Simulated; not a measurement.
# Li_B in BP (F-43m): charge-transition levels and formation energies

Charge states of Li_B in BP (F-43m), set against the band edges. Model: a cell of 54 host atoms with 1 B taken out and 1 Li put in.

Method: place-levels on r2SCAN runs: charge-transition levels and formation energies with image-charge correction and potential alignment at the atomic sites; PAW set soft_1.

## 1. Set-up

The cell holds 54 atoms: 26 B, 27 P and 1 Li. Cell: a = 9.623 Å, b = 9.623 Å, c = 9.623 Å, α = 60.0°, β = 60.0°, γ = 60.0°. It derives from BP (space group F-43m). Nearest the centre at fractional (0.667, 0.333, 0.667): Li47 at 0.00 Å, P22 at 1.96 Å, P40 at 1.96 Å, P24 at 1.96 Å, P28 at 1.96 Å, B41 at 3.21 Å, B35 at 3.21 Å, B29 at 3.21 Å.

Screening for the image-charge correction: ε∞ = 9.31, ε0 = 9.42, computed on the host (DFPT, PBEsol, on the r2SCAN cell), and a cell off the functional's own equilibrium shifts the ionic part.

The cell's shortest repeat is 9.6 Å.

## 2. What was run first

Levels follow from differences of total energies between charge states, each relaxed by itself.

Each atom starts 0.05 Å or so off its site in a random direction: a symmetric start keeps its symmetry, and would miss off-centre moves and Jahn–Teller distortions. Forces are taken on a 2×2×2 shifted mesh. The cell holds 2 electrons more than the neutral one, with a uniform background that keeps it neutral on the whole.

The sampling was tested on the host first: at the k-points planned (1x1x1 shifted 0.25 0.25 0.25) its energy lies 0.152 eV an atom from the dense-mesh value, so the final energies take a denser sampling.

One state's input; the others differ in charge, spin, start and seed, and in occupations where the table says so.

Contents of qm2.relax/input.yaml:

```yaml
crystal:
  lattice:
    - [0.0, 6.80455623, 6.80455623]
    - [6.80455623, 0.0, 6.80455623]
    - [6.80455623, 6.80455623, 0.0]
  atoms:
    - { symbol: B, position: [0.0, 0.0, 0.0] }
    - { symbol: P, position: [0.25, 0.25, 0.25] }
[... 2 atom lines left out ...]
    - { symbol: B, position: [0.0, 0.0, 0.66666667] }
    - { symbol: P, position: [0.25, 0.25, 0.91666667] }
[... 2 atom lines left out ...]
    - { symbol: B, position: [0.0, 0.33333333, 0.33333333] }
    - { symbol: P, position: [0.25, 0.58333333, 0.58333333] }
    - { symbol: B, position: [0.0, 0.33333333, 0.66666667] }
[... 10 atom lines left out ...]
    - { symbol: P, position: [0.58333333, 0.25, 0.58333333] }
[... 1 atom line left out ...]
    - { symbol: P, position: [0.58333333, 0.25, 0.91666667] }
    - { symbol: B, position: [0.33333333, 0.33333333, 0.0] }
    - { symbol: P, position: [0.58333333, 0.58333333, 0.25] }
[... 1 atom line left out ...]
    - { symbol: P, position: [0.58333333, 0.58333333, 0.58333333] }
    - { symbol: B, position: [0.33333333, 0.33333333, 0.66666667] }
[... 5 atom lines left out ...]
    - { symbol: B, position: [0.33333333, 0.66666667, 0.66666667] }
[... 1 atom line left out ...]
    - { symbol: B, position: [0.66666667, 0.0, 0.0] }
[... 2 atom lines left out ...]
    - { symbol: P, position: [0.91666667, 0.25, 0.58333333] }
    - { symbol: B, position: [0.66666667, 0.0, 0.66666667] }
[... 1 atom line left out ...]
    - { symbol: B, position: [0.66666667, 0.33333333, 0.0] }
[... 1 atom line left out ...]
    - { symbol: B, position: [0.66666667, 0.33333333, 0.33333333] }
[... 1 atom line left out ...]
    - { symbol: Li, position: [0.66666667, 0.33333333, 0.66666667] }
[... 3 atom lines left out ...]
    - { symbol: B, position: [0.66666667, 0.66666667, 0.33333333] }
[... 1 atom line left out ...]
    - { symbol: B, position: [0.66666667, 0.66666667, 0.66666667] }
    - { symbol: P, position: [0.91666667, 0.91666667, 0.91666667] }
  host:
    repeats: [3, 3, 3]
    atoms:
      - { symbol: B, position: [0.0, 0.0, 0.0] }
      - { symbol: P, position: [0.75, 0.75, 0.75] }
total_charge: -2
basis:
  ecutwfc: 500
  xc_grid: 2
hamiltonian:
  xc: r2scan
  pseudopotentials: { kind: paw, paw: { folder: soft_1 } }
kpoints:
  mp_grid: { grid: [2, 2, 2], shift: [0.5, 0.5, 0.5] }
scf:
  occupations: { method: fixed }
  max_iter: 60
output:
  forces: true
  charged_corrections:
    epsilon: 9.31
    static_epsilon: 9.42
    defect_position: [0.666667, 0.333333, 0.666667]
relax:
  f_tol: 0.02
  max_steps: 80
  random_displacement: { amplitude: 0.05, seed: 626 }
checkpoint:
  write: "../qm2.relax.run"
  compress: false
  write_wavefunctions: true
  write_every: 100000
```

Run with:

```console
dft run input.yaml --threads 4 --pin off --max-ram 7536MiB --backend cpu --events-out ev --progress --plain --runs-dir out
```

The run of this state that the levels use, under r2SCAN:

Contents of qm2.point/input.yaml:

```yaml
crystal:
  checkpoint: "../qm2.relax.run"
  host: checkpoint
total_charge: -2
basis:
  ecutwfc: 500
  xc_grid: 2
hamiltonian:
  xc: r2scan
  pseudopotentials: { kind: paw, paw: { folder: soft_1 } }
kpoints:
  mp_grid: { grid: [2, 2, 2], shift: [0.5, 0.5, 0.5] }
scf:
  occupations: { method: fixed }
  max_iter: 60
output:
  forces: true
  eigenvalues: true
  charged_corrections:
    epsilon: 9.31
    static_epsilon: 9.42
    defect_position: [0.666667, 0.333333, 0.666667]
  eigenstates: { localisation: true }
  populations: true
checkpoint:
  read: "../qm2.relax.run"
  write: "../qm2.point.run"
  compress: false
  write_wavefunctions: false
  write_every: 100000
```

Relaxations under r2SCAN at a 2×2×2 shifted mesh; times on 4 threads of Arm Neoverse V1, shared host:

```tsv
charge	moment (μB)	occupations	outcome	steps	largest displacement against the far atoms (Å)	time
−2	0	fixed	converged	5	0.11	2.3 min
−1	1	fixed	converged	7	0.15	10 min
0	0	fixed	converged	8	0.22	3.8 min
0	2	fixed	converged	6	0.23	6.6 min
+1	1	fixed	converged	8	0.26	8.8 min
+1	3	fixed	converged	6	0.24	7.1 min
```

Single points under r2SCAN at a 2×2×2 shifted mesh; times on 4 threads of Arm Neoverse V1, shared host:

```tsv
charge	moment (μB)	occupations	outcome	time
−2	0	fixed	converged	27 s
−1	1	fixed	converged	57 s
0	0	fixed	converged	28 s
0	2	fixed	converged	63 s
+1	1	fixed	converged	57 s
+1	3	fixed	converged	57 s
```

Distances (Å) from Li47 to the nearest atoms after relaxation with r2SCAN:

```tsv
charge	moment (μB)	1.	2.	3.	4.	5.	6.
−2	0	P 2.08	P 2.08	P 2.08	P 2.08	B 3.22	B 3.22
−1	1	P 2.08	P 2.11	P 2.12	P 2.14	B 3.20	B 3.20
0	0	P 2.08	P 2.13	P 2.14	P 2.24	B 3.11	B 3.12
0	2	P 2.14	P 2.16	P 2.16	P 2.16	B 3.19	B 3.19
+1	1	P 2.13	P 2.18	P 2.21	P 2.22	B 3.15	B 3.16
+1	3	P 2.19	P 2.19	P 2.19	P 2.21	B 3.18	B 3.18
```

## 3. Levels against the band edges, r2SCAN

A charged cell interacts with its images and the background, and its potential has another zero than the host's. place-levels removes the first by a point-charge model, screened by the static dielectric constant since the ions have relaxed around the charge, and the second by comparing potentials at atoms far from the defect.

The host is a run of the defect-free crystal in the same cutoffs, grids and k-points, so that basis and sampling errors cancel in part in the differences. The host is run in a cell of 2 atoms on a matching mesh. Its band edges are searched through the zone by a band path, so the gap is smaller than, or equal to, that on the mesh. Chemical potentials are energies per atom of B (alpha-rhombohedral (B12)) and Li (bcc), run with the same functional and cutoff.

Contents of levels.point.yaml:

```yaml
host:
  run: host.point.run
states: [qm2.point.run, qm1_M1.point.run, q0.point.run, q0_M2.point.run, qp1_M1.point.run, qp1_M3.point.run]
geometry_from:
  qm2.point.run: qm2.relax.run
  qm1_M1.point.run: qm1_M1.relax.run
  q0.point.run: q0.relax.run
  q0_M2.point.run: q0_M2.relax.run
  qp1_M1.point.run: qp1_M1.relax.run
  qp1_M3.point.run: qp1_M3.relax.run
  host.point.run: host.relax.run
chemical_potentials:
  B:
    energy: -156.554104
    dataset: <sha256 of the dataset>
  Li:
    energy: -205.132397
    dataset: <sha256 of the dataset>
epsilon: 9.31
static_epsilon: 9.42
vertical:
  - { from: qm1_M1.point.run, to: qm1_M1.point_neutral.run }
  - { from: qp1_M1.point.run, to: qp1_M1.point_neutral.run }
```

Run with:

```console
dft place-levels levels.point.yaml -- --threads 4 --pin off --max-ram 7536MiB
```

Numbers of over 12 decimals in the logs are rounded to 6 here.

The log of the run:

```text
[... repeated set-up lines and file paths are left out, and long positions are rounded to six places ...]
(+1/0) 0.009 eV beneath the valence edge, in the valence band
(0/-1) 0.565 eV above the valence edge, 0.842 eV under the conduction edge
(-1/-2) 1.062 eV above the valence edge, 0.346 eV under the conduction edge
formation energy of charge +1: +3.980 eV with the Fermi level at the valence edge
formation energy of charge 0: +3.971 eV with the Fermi level at the valence edge
formation energy of charge -1: +4.536 eV with the Fermi level at the valence edge
formation energy of charge -2: +5.598 eV with the Fermi level at the valence edge
vertical -1 to 0: no energy, since no alignment is typed
  the change from vertical[0].from (qm1_M1.point.run) to vertical[0].to (qm1_M1.point_neutral.run): by its potential at epsilon 9.31 it stands at 0.625 0.290 0.626, with an rms radius of about 3.1 Å (1.8 1.8 1.8 Å across the planes of the cell's vectors); [...]
vertical +1 to 0: no energy, since no alignment is typed
  the change from vertical[1].from (qp1_M1.point.run) to vertical[1].to (qp1_M1.point_neutral.run): by its potential at epsilon 9.31 it stands at 0.601 0.267 0.600, with an rms radius of about 2.1 Å (1.1 1.3 1.2 Å across the planes of the cell's vectors); [...]
  edges by r2scan, gap 1.407 eV; the host is sampled to repeats of 19.25 Å
  the defect's cells are sampled to repeats of 19.25 Å, like sampling
  charge +1: -24804.4185 eV with its correction of +0.030 eV, at epsilon 9.42, aligned at sites: -0.2272 eV, mean over 19 atomic sites at or beyond 4.81 Å from the defect at [0.6667, 0.3333, 0.6667], with +0.000000 for the charge's moments and without [...]
  charge 0: +0.000 eV for its dipole among its images, +0.000 omitted
  charge -1: -24785.4034 eV with its correction of +0.342 eV, at epsilon 9.42, aligned at sites: -0.0849 eV, mean over 19 atomic sites at or beyond 4.81 Å from the defect at [0.6667, 0.3333, 0.6667], with -0.000000 for the charge's moments and without [...]
  charge -2: -24775.1122 eV with its correction of +1.085 eV, at epsilon 9.42, aligned at sites: -0.0275 eV, mean over 19 atomic sites at or beyond 4.81 Å from the defect at [0.6667, 0.3333, 0.6667], with +0.000000 for the charge's moments and without [...]
  charge +1: states[5] (qp1_M3.point.run) stands 0.381 eV higher, with a moment of 3.00 μB against 1.00
  charge 0: states[2] (q0.point.run) stands 0.116 eV higher, with a moment of 0.00 μB against 2.00
  of states[4] (qp1_M1.point.run): its alignment with the host at atomic sites is doubtful: the mean over the far sites moves by -0.1252 eV from their farther parts to their nearer, more than 0.05 eV. [...]
  of states[3] (q0_M2.point.run): stability_check_not_made
  of states[1] (qm1_M1.point.run): it parts from the run at its places by a charge that spreads by about 1.8 Å along one vector (1.4 Å or more is wide), by its potential at epsilon 9.31, taken for that of held ions (one typed too small widens it), where the [...]
  of states[0] (qm2.point.run): how wide its charge is, is not read beside other atoms or cores, and a band state would take no correction. [...]
  of states[5] (qp1_M3.point.run): how wide its charge is, is not read beside other atoms or cores, and a band state would take no correction. [...]
  of states[2] (q0.point.run): band_overlap_at_count; of the run under geometry_from: band_overlap_at_count
  of vertical[0].from (qm1_M1.point.run): band_overlap_at_count; stability_check_not_made; of the run under geometry_from: band_overlap_at_count; [...]
  of vertical[0].to (qm1_M1.point_neutral.run): band_overlap_at_count
  of vertical[1].from (qp1_M1.point.run): band_overlap_at_count; stability_check_not_made; of the run under geometry_from: band_overlap_at_count
  of vertical[1].to (qp1_M1.point_neutral.run): band_overlap_at_count
```

It took 0.6 s on 4 threads of Arm Neoverse V1, shared host.

Levels between the charges placed, in eV above the valence top:

```tsv
	gap (eV)	(+1/0)	(0/−1)	(−1/−2)
r2SCAN	1.41	-0.01	0.57	1.06
```

Corrections by state:

```tsv
charge	moment (μB)	image terms and alignment (eV)	band filling (eV)	ε used	over the lowest of its charge, as the program ranks them, band filling apart (eV)
+1	1.0	0.030	-	9.42	0.000
0	2.0	0.000	-	-	0.000
−1	1.0	0.342	-	9.42	0.000
−2	0.0	1.085	-	9.42	0.000
+1	3.0	0.056	-	9.42	0.381
0	0.0	0.000	-	-	0.116
```

The charged structures listed were also run neutral, and place-levels reads from each pair, by the potential or the spins, how wide the charge is by which they differ; that can be the carrier of either run.

```tsv
charge	rms radius (Å)	spread where it is widest against the cell (Å)	wide from (Å)	reading
+1	2.1	1.34	1.36	narrow
−1	3.1	1.84	1.36	wide
```

The neutral runs of these pairs need not share the spin of the lowest neutral state, and very wide values only mean spread over the cell.

From the program's caveats on the states, each cut to its opening words:

- charge +1 (1 μB): its alignment with the host at atomic sites is doubtful: the mean over the far sites moves by -0.1252 eV from their farther parts to their nearer, more than [...]
- charge +1 (1 μB), −1 (1 μB), 0: filled levels lie above empty ones at the fixed electron count
- charge +1 (1 μB), 0 (2 μB), −1 (1 μB), +1 (3 μB): flagged: stability check not made
- charge −1 (1 μB): it parts from the run at its places by a charge that spreads by about 1.8 Å along one vector (1.4 Å or more is wide), by its potential at epsilon 9.31, taken [...]
- charge −1 (1 μB): its alignment with the host at atomic sites is doubtful: the mean over the far sites moves by +0.1331 eV from their farther parts to their nearer, more than [...]
- charge −2, +1 (3 μB): how wide its charge is, is not read beside other atoms or cores, and a band state would take no correction
- charge −2: its alignment with the host at atomic sites is doubtful: the mean over the far sites moves by +0.2555 eV from their farther parts to their nearer, more than [...]
- charge +1 (3 μB): its alignment with the host at atomic sites is doubtful: the mean over the far sites moves by -0.1220 eV from their farther parts to their nearer, more than [...]
- charge +1 (3 μB): its moments are held at its close (magnetization.spin_locking), by a field of 0.067 eV a Bohr magneton, and its energy and levels are of the state that this [...]

Chemical potentials of the elements' reference phases, run alike. Formation energy by charge state (elemental references; gap 1.41 eV):

```tsv
charge	at valence top (eV)	at conduction bottom (eV)	correction included (eV)
+1	3.98	5.39	0.03
0	3.97	3.97	0.00
−1	4.54	3.13	0.34
−2	5.60	2.78	1.08
```

Fermi level (eV), lowest formation energy (eV) and a bar from the least value:
```
     0.00       3.97 ##############################
     0.13       3.97 ##############################
     0.26       3.97 ##############################
     0.38       3.97 ##############################
     0.51       3.97 ##############################
     0.64       3.90 ############################
     0.77       3.77 #########################
     0.90       3.64 ######################
     1.02       3.51 ##################
     1.15       3.29 #############
     1.28       3.04 ######
     1.41       2.78
```

## 4. Results

| Property | Result |
| --- | --- |
| gap of the host | 1.41 eV (r2SCAN) |
| level (plus 1/0) | 0.01 eV below the valence top |
| level (0/minus 1) | 0.57 eV above the valence top |
| level (minus 1/minus 2) | 1.06 eV above the valence top |
| lowest of the charges placed, just above the valence top (0.02 eV) | 0 |
| lowest of the charges placed, just below the conduction bottom (0.02 eV) | −2 |
| lowest formation energy at mid-gap of the charges run, elemental references | 3.83 eV |

Of the charges placed (−2, −1, 0 and +1), the lowest changes at 0.57 eV (0/−1) and 1.06 eV (−1/−2) above the valence top, in a gap of 1.41 eV. (−1/−2) lies nearer to a band edge than the share of the finite-size correction in it (0.74 eV), and that correction holds for a localised charge alone. (+1/0) lies 0.01 eV from a band edge, less than the doubt on such levels. Charges below −2 were not placed, so these runs say nothing of levels that involve them. States placed: +1 at 1 μB and 3 μB; 0 at 2 μB and 0 μB; −1 at 1 μB; −2 at 0 μB. Other spin states or structures, where not listed, weren't placed. Li is taken at its element; compounds, which aren't counted here, bound the chemical potentials and would shift these formation energies. The program doubts the alignment of potentials for at least one state, a sign that the cell is small. Keep in mind: r2SCAN makes the gap too small and tends to spread out bound carriers.

[Logs are printed without paths, hosts, clocks, repeated set-up lines and the standing remarks that a program may print on its own settings, such as how far it seeks lower states.]

[Hosts, paths, dates, database ids (printed as entryN), source tags and the programs' standing remarks are cut or masked in the printed files.]

[Where a table of states has a column of steps, it counts the stored structures, which are thinned; the runs took as many ionic steps or more.]

[A defect's name tells the site on which it was built; relaxed atoms can leave that site.]

[For some hosts the program warned that the k-mesh of the response run may be too coarse for force constants and the static dielectric constant; such warnings are not shown here.]
